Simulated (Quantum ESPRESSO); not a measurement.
## Magnetic state of CrSe2 from several starts

Aim: find out which collinear order of CrSe2 costs least.

Calculated with Quantum ESPRESSO 7.5; PBEsol with U = 3.5 eV on Cr d (ortho-atomic projectors); plane waves with GBRV 1.5 PBEsol potentials, no spin-orbit coupling.

Report form: the programs' logs are mostly left out.

## Step 1: The structure

Symmetry: P-3m1, No. 164, trigonal system. Conventional cell: a = 3.528 Å, b = 3.528 Å, c = 5.773 Å, α = 90.00°, β = 90.00°, γ = 120.00°. Cr has 6 Se at 2.49 Å nearest. Nearest to Se lie 3 Cr at 2.49 Å. Farther neighbours and most contacts between anions are not listed.

As a file:

```cif
data_structure
_symmetry_space_group_name_H-M 'P-3m1'
_symmetry_Int_Tables_number 164
_cell_length_a 3.5281
_cell_length_b 3.5281
_cell_length_c 5.7730
_cell_angle_alpha 90.000
_cell_angle_beta 90.000
_cell_angle_gamma 120.000
_cell_volume 62.23
loop_
_atom_site_label
_atom_site_type_symbol
_atom_site_symmetry_multiplicity
_atom_site_Wyckoff_symbol
_atom_site_fract_x
_atom_site_fract_y
_atom_site_fract_z
_atom_site_occupancy
Cr1 Cr 1 a 0.00000 0.00000 0.00000 1
Se1 Se 2 d 0.66667 0.33333 0.75285 1
```

The cell comes from Materials Project 2023-11-01, a database of computed structures, and need not be the stable phase.

## Step 2: Start 1: ferro +

The signs are those of the starting moments on the seeded atoms, the atoms that are given a moment.

Input file pw.in:

```
&CONTROL
  calculation = 'scf'
  prefix = 'pwscf'
  outdir = './tmp'
  pseudo_dir = './pseudo'
  disk_io = 'nowf'
/
&SYSTEM
  ibrav = 0
  celldm(1) = 8
  nat = 3
  ntyp = 2
  ecutwfc = 40
  ecutrho = 280
  nbnd = 22
  occupations = 'smearing'
  smearing = 'fd'
  degauss = 0.00146997
  nspin = 2
  starting_magnetization(1) = 0.2143
  starting_magnetization(2) = 0
/
&ELECTRONS
  conv_thr = 6d-09
  electron_maxstep = 150
  mixing_beta = 0.3
/
ATOMIC_SPECIES
Cr     51.9961 cr_pbesol_v1.5.uspp.F.UPF
Se     78.9710 se_pbesol_v1.uspp.F.UPF
CELL_PARAMETERS alat
   0.8333847648077    0.0000000000000    0.0000000000000
  -0.4166923824039    0.7217323774408    0.0000000000000
   0.0000000000000    0.0000000000000    1.3636799600999
ATOMIC_POSITIONS crystal
Cr      0.0000000000    0.0000000000    0.0000000000
Se      0.6666666700    0.3333333300    0.7528510100
Se      0.3333333300    0.6666666700    0.2471489900
K_POINTS automatic
8 8 4 0 0 0
HUBBARD {ortho-atomic}
U Cr-3d 3.5000
```

Started as:

```sh
> OMP_NUM_THREADS=1 mpirun -n 4 pw.x -nk 4 -in pw.in > pw.out
```

Wall time 43 s (4 MPI ranks of Intel Xeon at 2.50GHz (Skylake/Cascade Lake), shared host); peak memory 0.45 GiB.

Spin moment in the atom's sphere by atom:

| atom | spin moment in the atom's sphere (μB) |
| --- | --- |
| Cr1 | 2.99 |
| Se2 | -0.24 |
| Se3 | -0.24 |

Numbers from this step:

| Item | Value |
| --- | --- |
| smearing term TS | 9.70e-4 eV |
| magnetization | 2.605 μB |
| absolute magnetization | 4.001 μB |
| final state | ferromagnetic |

## Step 3: Run 2 (antiferro q=(0,1/2,0) +−)

This order needs a doubled cell of 6 atoms. The wavevector q is in fractions of the reciprocal vectors of the crystal's primitive cell, as the cells of these inputs are built from it; moments change sign between cells as cos(2π q·R).

Input file pw.in:

```
&CONTROL
  calculation = 'scf'
  prefix = 'pwscf'
  outdir = './tmp'
  pseudo_dir = './pseudo'
  disk_io = 'nowf'
/
&SYSTEM
  ibrav = 0
  celldm(1) = 8
  nat = 6
  ntyp = 3
  ecutwfc = 40
  ecutrho = 280
  nbnd = 36
  occupations = 'smearing'
  smearing = 'fd'
  degauss = 0.00146997
  nspin = 2
  starting_magnetization(1) = 0.2143
  starting_magnetization(2) = -0.2143
  starting_magnetization(3) = 0
/
&ELECTRONS
  conv_thr = 1.2d-08
  electron_maxstep = 150
  mixing_beta = 0.3
/
ATOMIC_SPECIES
Cr1    51.9961 cr_pbesol_v1.5.uspp.F.UPF
Cr2    51.9961 cr_pbesol_v1.5.uspp.F.UPF
Se     78.9710 se_pbesol_v1.uspp.F.UPF
CELL_PARAMETERS alat
   0.8333847648077    0.0000000000000    0.0000000000000
  -0.8333847648077    1.4434647548815    0.0000000000000
   0.0000000000000    0.0000000000000    1.3636799600999
ATOMIC_POSITIONS crystal
Cr1     0.0000000000    0.0000000000    0.0000000000
Cr2     0.0000000000    0.5000000000    0.0000000000
Se      0.6666666700    0.1666666650    0.7528510100
Se      0.6666666700    0.6666666650    0.7528510100
Se      0.3333333300    0.3333333350    0.2471489900
Se      0.3333333300    0.8333333350    0.2471489900
K_POINTS automatic
8 4 4 0 0 0
HUBBARD {ortho-atomic}
U Cr1-3d 3.5000
U Cr2-3d 3.5000
```

Run time: 3.5 min. Hardware: 4 MPI ranks; peak memory 0.85 GiB.

Spin moment in the atom's sphere by atom:

| atom | spin moment in the atom's sphere (μB) |
| --- | --- |
| Cr1 | 2.94 |
| Cr2 | -2.94 |
| Se3 | -0.05 |
| Se4 | 0.05 |
| Se5 | 0.05 |
| Se6 | -0.05 |

Read from the output:

```yaml
smearing_term_ts: 0.006286 eV
magnetization: 0 μB
absolute_magnetization: 7.202 μB
final_state: antiferromagnetic
```

## Step 4: Run 3 (antiferro q=(0,0,1/2) +−)

The cell is doubled to 6 atoms to hold this order.

Input file pw.in:

```
&CONTROL
  calculation = 'scf'
  prefix = 'pwscf'
  outdir = './tmp'
  pseudo_dir = './pseudo'
  disk_io = 'nowf'
/
&SYSTEM
  ibrav = 0
  celldm(1) = 8
  nat = 6
  ntyp = 3
  ecutwfc = 40
  ecutrho = 280
  nbnd = 36
  occupations = 'smearing'
  smearing = 'fd'
  degauss = 0.00146997
  nspin = 2
  starting_magnetization(1) = 0.2143
  starting_magnetization(2) = -0.2143
  starting_magnetization(3) = 0
/
&ELECTRONS
  conv_thr = 1.2d-08
  electron_maxstep = 150
  mixing_beta = 0.3
/
ATOMIC_SPECIES
Cr1    51.9961 cr_pbesol_v1.5.uspp.F.UPF
Cr2    51.9961 cr_pbesol_v1.5.uspp.F.UPF
Se     78.9710 se_pbesol_v1.uspp.F.UPF
CELL_PARAMETERS alat
   0.8333847648077    0.0000000000000    0.0000000000000
  -0.4166923824039    0.7217323774408    0.0000000000000
   0.0000000000000    0.0000000000000    2.7273599201999
ATOMIC_POSITIONS crystal
Cr1     0.0000000000    0.0000000000    0.0000000000
Cr2     0.0000000000    0.0000000000    0.5000000000
Se      0.6666666700    0.3333333300    0.3764255050
Se      0.6666666700    0.3333333300    0.8764255050
Se      0.3333333300    0.6666666700    0.1235744950
Se      0.3333333300    0.6666666700    0.6235744950
K_POINTS automatic
8 8 2 0 0 0
HUBBARD {ortho-atomic}
U Cr1-3d 3.5000
U Cr2-3d 3.5000
```

Run time: 2 min. Hardware: 4 MPI ranks; peak memory 0.72 GiB; 7.7 min of CPU time.

Spin moment in the atom's sphere by atom:

| atom | spin moment in the atom's sphere (μB) |
| --- | --- |
| Cr1 | 3.02 |
| Cr2 | -3.02 |
| Se3 | 0.24 |
| Se4 | -0.24 |
| Se5 | -0.24 |
| Se6 | 0.24 |

Numbers from this step:

- smearing term TS: 0.002900 eV
- magnetization: 0 μB
- absolute magnetization: 8.081 μB
- final state: antiferromagnetic

## Step 5: Run 4 (ferro +)

Input file pw.in:

```
&CONTROL
  calculation = 'scf'
  prefix = 'pwscf'
  outdir = './tmp'
  pseudo_dir = './pseudo'
  disk_io = 'nowf'
/
&SYSTEM
  ibrav = 0
  celldm(1) = 8
  nat = 3
  ntyp = 2
  ecutwfc = 40
  ecutrho = 280
  nbnd = 22
  occupations = 'smearing'
  smearing = 'fd'
  degauss = 0.00146997
  nspin = 2
  starting_magnetization(1) = 0.2143
  starting_magnetization(2) = 0
/
&ELECTRONS
  conv_thr = 6d-09
  electron_maxstep = 150
  mixing_beta = 0.3
/
ATOMIC_SPECIES
Cr     51.9961 cr_pbesol_v1.5.uspp.F.UPF
Se     78.9710 se_pbesol_v1.uspp.F.UPF
CELL_PARAMETERS alat
   0.8333847648077    0.0000000000000    0.0000000000000
  -0.4166923824039    0.7217323774408    0.0000000000000
   0.0000000000000    0.0000000000000    1.3636799600999
ATOMIC_POSITIONS crystal
Cr      0.0000000000    0.0000000000    0.0000000000
Se      0.6666666700    0.3333333300    0.7528510100
Se      0.3333333300    0.6666666700    0.2471489900
K_POINTS automatic
8 8 4 0 0 0
HUBBARD {ortho-atomic}
U Cr-3d 3.5000
```

Wall time 44 s (4 MPI ranks); peak memory 0.45 GiB; 2.8 min of CPU time.

This step gave:

* smearing term TS: 9.70e-4 eV
* magnetization: 2.605 μB
* absolute magnetization: 4.001 μB
* final state: ferromagnetic
* largest moment: 2.989 μB

## Step 6: Ranking

An order is kept where moments of 0.15 μB or more survive with the typed signs; meshes match where a doubled cell samples the same k points as the first cell.

Orders:

| start | final state | typed order kept | energy over the lowest (meV a seeded atom) | largest site moment (μB) | net moment (μB a cell of the first run) | mesh matched | CPU time (s) |
| --- | --- | --- | --- | --- | --- | --- | --- |
| ferro + | ferromagnetic | yes | 0 | 2.989 | 2.605 | yes | 169.7 |
| antiferro q=(0,1/2,0) +- | antiferromagnetic | yes | 91.3 | 2.937 | 0 | yes | 835.3 |
| antiferro q=(0,0,1/2) +- | antiferromagnetic | yes | 0.2386 | 3.023 | 0 | yes | 459.6 |
| ferro + | ferromagnetic | yes | 0 | 2.989 | 2.605 | yes | 169 |

## Step 7: Occupations of the corrected shells in the lowest state

Occupations of the Hubbard shells:

| block | type | shell | spin | electrons | occupation numbers |
| --- | --- | --- | --- | --- | --- |
| 1 | Cr | 3d | up | 3.933 | 0.542 0.542 0.949 0.949 0.951 |
| 1 | Cr | 3d | down | 0.581 | 0.044 0.047 0.047 0.221 0.221 |

## Step 8: Summary of results

| Property | Result |
| --- | --- |
| lowest state found | ferromagnetic (from ferro + and ferro +) |
| largest site moment | 2.99 μB |
| next state with moments | antiferromagnetic, 0.239 meV a seeded atom higher |

In words: The two lowest states lie so close that the mesh, the smearing, the functional or spin–orbit coupling could swap them. Only these 4 starts were compared; other wavevectors, canted and longer-period orders were not.

[Logs and program files are shortened in this print: banners, set-up blocks, solver, clock and traceback lines can be left out without a mark of their own.]

[Logs are printed without paths, hosts, clocks, repeated set-up lines and the standing remarks that a program may print on its own settings, such as how far it seeks lower states.]

[Hosts, paths, dates, database ids (printed as entryN), source tags and the programs' standing remarks are cut or masked in the printed files.]

[Where a cell is said to come from a database of computed structures, the database is the Materials Project.]
